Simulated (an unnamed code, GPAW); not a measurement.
## Optical response of a layer of SnS2 (model structure)

Aim: how much light one layer of SnS2 (model structure) absorbs, and at which energies. The structure is a model built here, which may or may not match a known phase. The cell is first relaxed with the unnamed code.

Calculated with GPAW 26.7.0; DFT, PBE, plane-wave PAW (GPAW data sets), scalar-relativistic, RPA, optical limit.

## Step 1: The starting structure

The cell holds 3 atoms: 1 Sn and 2 S. Cell: a = 3.668 Å, b = 3.668 Å, c = 29.711 Å, α = 90.0°, β = 90.0°, γ = 90.0°. All Ge replaced by Sn in a single layer of GeS2. Vacuum lies along c. The height across the vacuum is the one that the program set for its solve, not the one typed.

## Step 2: Relaxation

The structure was built or cut out here, so it is relaxed before any spectrum is computed.

This step: DFT, PBE, plane-wave PAW, default files, scalar-relativistic, relaxation (unnamed code).

Contents of input.yaml:

```yaml
crystal:
  lattice:
    - [3.66805766, 0.0, 0.0]
    - [0.0, 3.66805766, 0.0]
    - [0.0, 0.0, 18.80997154]
  atoms:
    - { symbol: Sn, position: [0.0, 0.5, 0.5] }
    - { symbol: S, position: [0.0, 0.0, 0.57856416] }
    - { symbol: S, position: [0.5, 0.5, 0.42143584] }
  periodic: [true, true, false]
kpoints:
  mp_grid: { grid: [6, 6, 1] }
scf:
  occupations: { method: fermi_dirac, width: 0.05 }
hamiltonian:
  xc: pbe
output:
  forces: true
  stress: true
relax:
  f_tol: 0.02
  max_steps: 50
  cell: {}
```

Launch:

```
$ dft run input.yaml --threads 1 --pin off --max-ram 4096MiB --backend cpu --events-out ev --progress --plain --runs-dir out
```

Numbers of over 12 decimals in the logs are rounded to 6 here.

The program printed:

```text
Warning: crystal.periodic: the lattice vector that does not repeat stood 0.000° off the slab's normal, 18.810 Å along it as the deck builds it. The run solves the slab on a vector along the normal, 29.711 Å long, with every atom where it was (on the deck's vector they left 15.85 Å outside them, and the widest stretch free of ions among them is 1.48 Å). A fractional position that the run reports is one of the run's ce [...]
crystal.periodic: the lattice vector that does not repeat stood 0.000° off the slab's normal, 18.810 Å along it as the deck builds it. The run solves the slab on a vector along the normal, 29.711 Å long, with every atom where it was (on the deck's vector they left 15.85 Å outside them, and the widest stretch free of ions among them is 1.48 Å). A fractional position that the run reports is one of the run's cell, which [...]
Engine: dft, aarch64-unknown-linux-gnu
Pseudopotentials: kind: paw
Pseudopotential: Sn, paw, valence charge 14, recommended cutoff 420 eV (normal), Sn.paw
Pseudopotential: S, paw, valence charge 6, recommended cutoff 420 eV (normal), S.paw
Functional definition: PBE
  parameter kappa = 0.804
  parameter beta = 0.066725
  exchange = pbe_x(kappa = kappa, mu = beta*pi^2/3)
  correlation = pbe_c(beta = beta)
Crystal: 3 atoms, lattice volume = 399.753 Å³
Basis set: ecut = 420 eV, 7819 PW (Γ), exchange–correlation on 50×50×400 points (8 copies of the dense FFT grid, shifted against one another)
Bands: 17, of which v1, the nominal top of the filled ones, is band 13 counted from 1 (12 counted from 0)
Symmetry: 8 space group operations
Space group: P-4m2 (ITA 115), of the structure as read, at distance tolerance 7.4e-5 Å
k-points: 10 of 36
Non-local potential: Sn, projectors of the file, l = 0: 2, l = 1: 2, l = 2: 2, l = 3: 2
Non-local potential: S, projectors of the file, l = 0: 2, l = 1: 2, l = 2: 2
PAW form: soft (Blöchl's): semilocal exchange-correlation on the pseudo side does not see the compensation charge
PAW one-centre angular grid: Sn, 590 points (default); XC on 64 Gauss nodes
PAW one-centre angular grid: S, 110 points (default); XC on 64 Gauss nodes
Initial density: superposition of atomic densities (neutral atoms: chi_scale 0, normalization atom), corrected by the library's trained network
Initial wavefunctions: pseudopotential atomic-orbital guess
Functional: x = pbe(κ = 0.804, μ = 0.219515), c = pbe(β = 0.066725)
SCF iter   1: F=—  HF=-7829.052467 eV  |F-HF|=—  |Δ(HF+E_count)|=         —  Δρ=6.12e-4  dr2=2.47e-3  ethr=1.77e-3  ⟨swp⟩=13.1  Hψ=1589  notcnv=0
preconditioner: auto → Resta (q_TF=auto, 1.730 Å⁻¹)  ε∞=1.6  [insulator: Δε(μ)=1.805 eV  Ē_g=9.773 eV  σ=0.050 eV  W_gap=1.00  n_scr=28 (ndim 8)  ℏωp=7.4 eV  f_vac=0.777  D(μ)=0.00/eV (n_scr^D=0)  ε∞_Penn≈1.6  vacuum switching on, ρ_ref=6.9e-3 e/Å³]
SCF iter   2: F=—  HF=-7829.052594 eV  |F-HF|=—  |Δ(HF+E_count)|=   1.27e-4  Δρ=3.27e-4  dr2=4.87e-4  ethr=9.49e-6  ⟨swp⟩=3.9  Hψ=506  notcnv=0
SCF iter   3: F=—  HF=-7829.053187 eV  |F-HF|=—  |Δ(HF+E_count)|=   5.93e-4  Δρ=1.29e-4  dr2=8.87e-5  ethr=1.87e-6  ⟨swp⟩=2.3  Hψ=250  notcnv=0
SCF iter   4: F=—  HF=-7829.053439 eV  |F-HF|=—  |Δ(HF+E_count)|=   2.51e-4  Δρ=3.94e-5  dr2=1.15e-5  ethr=3.41e-7  ⟨swp⟩=3.7  Hψ=389  notcnv=0
SCF iter   5: F=—  HF=-7829.053451 eV  |F-HF|=—  |Δ(HF+E_count)|=   1.27e-5  Δρ=1.51e-5  dr2=9.08e-7  ethr=4.42e-8  ⟨swp⟩=2.8  Hψ=327  notcnv=0
SCF iter   6: F=-7829.053452 eV  HF=-7829.053452 eV  |F-HF|=2.76e-8  |Δ(HF+E_count)|=   6.36e-7  Δρ=2.30e-6  dr2=3.08e-8  ethr=3.85e-10  ⟨swp⟩=5.5  Hψ=950  notcnv=0
SCF 1 converged in 6 iterations: F = -7829.053452 eV  dr2 = 3.08e-8
  greatest PAW one-centre occupation: 0.992 electrons in one spin orbital (limit 2), on the Sn atom at site 0 (counted from 0), in its partial waves of l = 2
relax step   1: F+E_penalty+E_count = -7829.05345213 eV  Δ(F+E_penalty+E_count) = +0.000e0 eV  max|allowed force component| = 1.281e0 eV/Å  Δτ_max = 0.0000 Å  P = +3.892 N/m  Ω = 399.753 Å³  fix = [c, alpha, beta]  reactions: c +0.000 N/m  (6 SCF iters, dr2 threshold 1.00e-7 eV, accepted)
Crystal: 3 atoms, lattice volume = 411.076 Å³
Basis set: ecut = 420 eV, 8059 PW (Γ), exchange–correlation on 50×50×400 points (8 copies of the dense FFT grid, shifted against one another)
Initial density: handed on by an earlier stage of this run
Initial wavefunctions: those handed on with the density
iter 1 solved again at ethr=1.55e-4 eV; its pass at ethr=3.10e-3 eV (dr2=4.04e-2 eV) is discarded
SCF iter   1: F=—  HF=-7829.216392 eV  |F-HF|=—  |Δ(HF+E_count)|=         —  Δρ=2.57e-3  dr2=4.13e-2  ethr=1.55e-4  ⟨swp⟩=2.0  Hψ=1464  notcnv=0
preconditioner: auto → Resta (q_TF=auto, 1.722 Å⁻¹)  ε∞=1.6  [insulator: Δε(μ)=1.461 eV  Ē_g=9.254 eV  σ=0.050 eV  W_gap=1.00  n_scr=28 (ndim 8)  ℏωp=7.3 eV  f_vac=0.770  D(μ)=0.00/eV (n_scr^D=0)  ε∞_Penn≈1.6  vacuum switching on, ρ_ref=6.2e-3 e/Å³]
SCF iter   2: F=—  HF=-7829.205292 eV  |F-HF|=—  |Δ(HF+E_count)|=   1.11e-2  Δρ=1.04e-3  dr2=4.02e-3  ethr=1.55e-4  ⟨swp⟩=2.3  Hψ=270  notcnv=0
SCF iter   3: F=—  HF=-7829.205181 eV  |F-HF|=—  |Δ(HF+E_count)|=   1.11e-4  Δρ=4.64e-4  dr2=8.11e-4  ethr=1.55e-5  ⟨swp⟩=2.6  Hψ=274  notcnv=0
SCF iter   4: F=—  HF=-7829.205193 eV  |F-HF|=—  |Δ(HF+E_count)|=   1.21e-5  Δρ=1.52e-4  dr2=8.21e-5  ethr=3.12e-6  ⟨swp⟩=2.5  Hψ=242  notcnv=0
SCF iter   5: F=—  HF=-7829.205111 eV  |F-HF|=—  |Δ(HF+E_count)|=   8.22e-5  Δρ=3.19e-5  dr2=3.20e-6  ethr=3.16e-7  ⟨swp⟩=3.1  Hψ=287  notcnv=0
SCF iter   6: F=-7829.205114 eV  HF=-7829.205114 eV  |F-HF|=6.97e-8  |Δ(HF+E_count)|=   2.96e-6  Δρ=4.83e-6  dr2=1.04e-7  ethr=1.15e-9  ⟨swp⟩=5.1  Hψ=944  notcnv=0
SCF 2 converged in 6 iterations: F = -7829.205114 eV  dr2 = 1.04e-7
relax step   2: F+E_penalty+E_count = -7829.20511400 eV  Δ(F+E_penalty+E_count) = -1.517e-1 eV  max|allowed force component| = 2.414e-1 eV/Å  Δτ_max = 0.1047 Å  P = +0.611 N/m  Ω = 411.076 Å³  energy of the carried Pulay correction = -5.739e-4 eV  fix = [c, alpha, beta]  reactions: c +0.000 N/m  (6 SCF iters, dr2 threshold 3.00e-7 eV, accepted)
Crystal: 3 atoms, lattice volume = 421.251 Å³
Basis set: ecut = 420 eV, 8187 PW (Γ), exchange–correlation on 50×50×400 points (8 copies of the dense FFT grid, shifted against one another)
iter 1 solved again at ethr=1.38e-5 eV; its pass at ethr=3.10e-3 eV (dr2=3.58e-3 eV) is discarded
SCF iter   1: F=—  HF=-7829.223997 eV  |F-HF|=—  |Δ(HF+E_count)|=         —  Δρ=9.09e-4  dr2=3.82e-3  ethr=1.38e-5  ⟨swp⟩=3.0  Hψ=1473  notcnv=0
preconditioner: auto → Resta (q_TF=auto, 1.715 Å⁻¹)  ε∞=1.6  [insulator: Δε(μ)=1.429 eV  Ē_g=9.287 eV  σ=0.050 eV  W_gap=1.00  n_scr=28 (ndim 8)  ℏωp=7.2 eV  f_vac=0.774  D(μ)=0.00/eV (n_scr^D=0)  ε∞_Penn≈1.6  vacuum switching on, ρ_ref=6.3e-3 e/Å³]
SCF iter   2: F=—  HF=-7829.223108 eV  |F-HF|=—  |Δ(HF+E_count)|=   8.89e-4  Δρ=4.13e-4  dr2=6.50e-4  ethr=1.38e-5  ⟨swp⟩=2.6  Hψ=254  notcnv=0
SCF iter   3: F=—  HF=-7829.223006 eV  |F-HF|=—  |Δ(HF+E_count)|=   1.02e-4  Δρ=1.55e-4  dr2=2.00e-4  ethr=2.50e-6  ⟨swp⟩=3.5  Hψ=318  notcnv=0
SCF iter   4: F=—  HF=-7829.222861 eV  |F-HF|=—  |Δ(HF+E_count)|=   1.45e-4  Δρ=3.58e-5  dr2=3.65e-6  ethr=7.68e-7  ⟨swp⟩=2.0  Hψ=226  notcnv=0
SCF iter   5: F=-7829.222863 eV  HF=-7829.222864 eV  |F-HF|=9.70e-8  |Δ(HF+E_count)|=   2.25e-6  Δρ=6.99e-6  dr2=2.34e-7  ethr=1.15e-9  ⟨swp⟩=5.7  Hψ=975  notcnv=0
SCF 3 converged in 5 iterations: F = -7829.222863 eV  dr2 = 2.34e-7
relax step   3: F+E_penalty+E_count = -7829.22286343 eV  Δ(F+E_penalty+E_count) = -1.775e-2 eV  max|allowed force component| = 2.988e-2 eV/Å  Δτ_max = 0.0343 Å  P = +0.242 N/m  Ω = 421.251 Å³  energy of the carried Pulay correction = -1.076e-3 eV  fix = [c, alpha, beta]  reactions: c +0.000 N/m  (5 SCF iters, dr2 threshold 3.00e-7 eV, accepted)
[...]
relax step   4: F+E_penalty+E_count = -7829.22412431 eV  Δ(F+E_penalty+E_count) = -1.261e-3 eV  max|allowed force component| = 4.864e-3 eV/Å  Δτ_max = 0.0096 Å  P = +0.037 N/m  Ω = 425.466 Å³  energy of the carried Pulay correction = -1.281e-3 eV  fix = [c, alpha, beta]  reactions: c +0.000 N/m  (5 SCF iters, dr2 threshold 8.69e-8 eV, accepted)
Basis set: ecut = 420 eV, 8267 PW (Γ), exchange–correlation on 54×54×400 points (8 copies of the dense FFT grid, shifted against one another)
Initial wavefunctions: pseudopotential atomic-orbital guess (no wavefunctions were taken with the density)
iter 1 solved again at ethr=1.91e-6 eV; its pass at ethr=3.10e-3 eV (dr2=4.97e-4 eV) is discarded
SCF iter   1: F=—  HF=-7829.225403 eV  |F-HF|=—  |Δ(HF+E_count)|=         —  Δρ=2.41e-5  dr2=4.03e-7  ethr=1.91e-6  ⟨swp⟩=3.9  Hψ=2011  notcnv=0
eigensolver tolerance schedule: the retry pair's looser diagonalisation over-reported the residual by 1230.65 of it (diagonalisation noise at 3.15 of the residual, at the tolerance the schedule requests for it); recorded, not acted on — ethr = c·dr2/N_el stays at c = 1.0e-1
preconditioner: auto → Resta (q_TF=auto, 1.712 Å⁻¹)  ε∞=1.6  [insulator: Δε(μ)=1.428 eV  Ē_g=9.278 eV  σ=0.050 eV  W_gap=1.00  n_scr=28 (ndim 8)  ℏωp=7.2 eV  f_vac=0.774  D(μ)=0.00/eV (n_scr^D=0)  ε∞_Penn≈1.6  vacuum switching on, ρ_ref=6.2e-3 e/Å³]
SCF iter   2: F=—  HF=-7829.225302 eV  |F-HF|=—  |Δ(HF+E_count)|=   1.01e-4  Δρ=1.14e-5  dr2=8.94e-8  ethr=1.55e-9  ⟨swp⟩=4.5  Hψ=496  notcnv=0
SCF iter   3: F=—  HF=-7829.225305 eV  |F-HF|=—  |Δ(HF+E_count)|=   2.81e-6  Δρ=3.34e-6  dr2=7.32e-9  ethr=3.44e-10  ⟨swp⟩=2.3  Hψ=269  notcnv=0
SCF iter   4: F=—  HF=-7829.225305 eV  |F-HF|=—  |Δ(HF+E_count)|=   4.84e-7  Δρ=4.03e-7  dr2=1.57e-9  ethr=2.81e-11  ⟨swp⟩=2.7  Hψ=331  notcnv=0
SCF iter   5: F=—  HF=-7829.225305 eV  |F-HF|=—  |Δ(HF+E_count)|=  7.95e-10  Δρ=1.79e-7  dr2=9.44e-11  ethr=6.05e-12  ⟨swp⟩=2.8  Hψ=281  notcnv=0
SCF iter   6: F=-7829.225305 eV  HF=-7829.225305 eV  |F-HF|=2.33e-10  |Δ(HF+E_count)|=  5.11e-10  Δρ=2.51e-8  dr2=3.90e-12  ethr=1.00e-12  ⟨swp⟩=9.1  Hψ=1038  notcnv=0
SCF 5 converged in 6 iterations: F = -7829.225305 eV  dr2 = 3.90e-12
relax step   5: F+E_penalty+E_count = -7829.22530515 eV  Δ(F+E_penalty+E_count) = -1.181e-3 eV  max|allowed force component| = 3.790e-3 eV/Å  Δτ_max = 0.0000 Å  P = +0.036 N/m  Ω = 425.466 Å³  fix = [c, alpha, beta]  reactions: c +0.000 N/m  stress off target by 3.61e-2 N/m on what of the cell is left free  SCF on the basis re-selected at this cell (its energy is not comparable with the rows above)  (6 SCF iters)
basis re-selected at this cell: Δ(F+E_penalty+E_count) = -1.181e-3 eV, ΔP = -0.001 N/m vs the last step (what re-selecting the basis moved, of the pressure what is left beyond the Pulay correction that the steps carried, after the strain that the cell walked since its last selection, with what the two solves' SCF thresholds leave and, on support functions, any second-order correction that the steps lacked; it is no measure of the basis error at this ecutwfc). The dense FFT grid was sized anew with the basis: this SCF ran on 27×27×200 points, the steps before it on 25×25×200, so part of this shift can come from that change (see relax.cell in the input reference). [rest of the remark cut]
SCF converged after 6 iterations
Free energy (F): -7829.225305 eV
Harris-Foulkes:  -7829.225305 eV  (|F-HF|=2.33e-10)
Internal energy: -7829.225305 eV  (E = F + TS)
E sigma→0 (E₀):  -7829.225305 eV
Entropy (-TS):   -0.000000 eV (-0.000 meV/atom)
Fermi energy:    -5.374577 eV
--- Per-component energies (eV) ---
  E_band       = -453.654490
  E_kinetic    = 397.580877
  E_local      = -27430.867258  (includes V_loc(G=0)·N_el)
  E_nonlocal   = 26.598535
  E_hartree    = 13596.491884
  E_xc         = -573.536678
  E_vxc        = -266.906858  (∫ρ·V_xc dr)
  E_paw        = -5341.964063  (= ΣΔE_a)
  E_vpaw       = -373.043584  (= ΣTr[D̂ρ^β])
  E_aug_tail   = 0.000003  (compensation charges beyond the density's cutoff)
  E_ewald      = 11496.471393
  E_smearing   = -0.000000  (= −TS)
  E_closure    = -0.000000  (closes the sum)
  Σ components = -7829.225305   (vs F -7829.225305, Δ=0.00e0)
--- Forces (eV/Å), atoms counted from 1 ---
  atom   1  Sn    -0.00000000     0.00000000    -0.00000000
  atom   2  S     -0.00000000     0.00000000     0.00378971
  atom   3  S     -0.00000000     0.00000000    -0.00378971
  max |Σ_I F_I| component: 1.62e-16 eV/Å
--- 2D stress c σ (N/m, compression-positive) ---
        0.036090      -0.000000      -0.000000
       -0.000000       0.036090       0.000000
       -0.000000       0.000000       0.000000
  P = ½ c Tr σ = 0.0361 N/m
--- Relaxed structure (4 steps of the walk, 4 accepted, 1 SCFs on fresh bases) ---
  F+E_penalty+E_count = -7829.22530515 eV   max|allowed force component| = 3.790e-3 eV/Å   (the final SCF, on the basis selected at the relaxed cell)
  cell:  # Å, volume = 425.4664 Å³
    - [3.784189, 0, 0]
    - [0, 3.784189, 0.0]
    - [0, 0.0, 29.711158]
  atoms:
    - { symbol: Sn, position: [0, 0.5, 0.316547] }
    - { symbol: S, position: [0, 0, 0.368333] }
    - { symbol: S, position: [0.5, 0.5, 0.264762] }
```

It took 28 s on 1 thread of Arm Neoverse V1, shared host; peak memory 0.47 GiB.

With the open boundary the program solves in a cell lengthened to 29.7 Å along the normal; volumes below are of that cell.

The steps of the relaxation:

| step | energy less that of the first step (eV) | largest force component (eV/Å) | volume (Å³) |
| --- | --- | --- | --- |
| 1 | 0.0000 | 1.2809 | 399.75 |
| 2 | -0.1517 | 0.2414 | 411.08 |
| 3 | -0.1694 | 0.0299 | 421.25 |
| 4 | -0.1707 | 0.0049 | 425.47 |
| 5* | -0.1719 | 0.0038 | 425.47 |

Relaxation steps marked * repeat the geometry before them on a plane-wave basis chosen anew for their cell, so energy and pressure can jump there.

Forces are held to the 8 operations that the run works with; a distortion that breaks them can't arise in this run.

| cell as run | before | after | change |
| --- | --- | --- | --- |
| a (Å) | 3.668 | 3.784 | +3.2 % |
| b (Å) | 3.668 | 3.784 | +3.2 % |

The atoms that moved most (Å, along periodic axes as changes of fractional coordinates times the final cell, across vacuum about the mean position):

| atom | dx | dy | dz | length |
| --- | --- | --- | --- | --- |
| S2 | 0.000 | 0.000 | 0.061 | 0.061 |
| S3 | 0.000 | 0.000 | -0.061 | 0.061 |

The relaxed structure:

```xyz
3
Lattice="3.7842 0.0000 0.0000 0.0000 3.7842 0.0000 0.0000 0.0000 29.7112" Properties=species:S:1:pos:R:3
Sn    0.0000    1.8921    9.4050
S     0.0000    0.0000   10.9436
S     1.8921    1.8921    7.8664
```

The relaxation ends with a largest force component of 0.0038 eV/Å.

(Part 1 of 2 ends here.)

[Machine, clock and banner lines and Python warnings are left out of the logs.]

[Logs are printed without paths, hosts, clocks, repeated set-up lines and the standing remarks that a program may print on its own settings, such as how far it seeks lower states.]

[Hosts, paths, dates, database ids (printed as entryN), source tags and the programs' standing remarks are cut or masked in the printed files.]
